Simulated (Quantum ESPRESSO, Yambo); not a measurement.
Two runs on TePb (Fm-3m).

```xyz
2
Lattice="0.0000 3.2310 3.2310 3.2310 0.0000 3.2310 3.2310 3.2310 0.0000" Properties=species:S:1:pos:R:3 pbc="T T T"
Te    3.2310    3.2310    3.2310
Pb    0.0000    0.0000    0.0000
```

The cell and positions come from the Crystallography Open Database and are kept as given unless a step says otherwise. Spin-orbit coupling is left out unless a run names it.

The first (Yambo, G0W0 on PBE, norm-conserving files, 4×4×4 mesh, 191 bands, screening to 142.9 eV, Godby-Needs plasmon pole) moved the gap on the mesh from 0.74 eV to 1.10 eV.

**Question.** What gap does the second give (Yambo, one-shot Hartree-Fock on PBE, norm-conserving files, 4×4×4 mesh, 191 bands, static)?

4.80 eV, that is +3.70 eV from the first. Without screening, exchange opens the gap far too much.

The 4×4×4 mesh is coarse for this cell, which bears on the long-range parts of exchange and screening.

Where an edge is built on 6p states of lead, bismuth or thallium, scalar-relativistic gaps usually stand too wide, by a few tenths to over one eV.

Wall times in the study that this comes from, which may hold more runs than are used here (TePb, 2 atoms, cutoff 68 Ry), all on 4 MPI ranks of Arm Neoverse V1, shared host:

| program | run | level | k-mesh | bands | wall time |
| --- | --- | --- | --- | --- | --- |
| Quantum ESPRESSO's pw.x | SCF | PBE | 6×6×6 | – | 7.5 s |
| Quantum ESPRESSO's pw.x | states at fixed density | PBE | 4×4×4 | 448 | 66 s |

Each time is that of one step. Some steps read the files of earlier runs, which need not all be listed here.

[Paths, hosts, dates, memory and timing lines, banners, echoed tables and standing remarks are left out of the program output.]

[Logs are printed without paths, hosts, clocks, repeated set-up lines and the standing remarks that a program may print on its own settings, such as how far it seeks lower states.]

[Runs of the session that timed out or met a known fault of the program may be left out.]

[Hosts, paths, dates, database ids (printed as entryN), source tags and the programs' standing remarks are cut or masked in the printed files.]

[This study's Quantum ESPRESSO runs used version 7.5.]
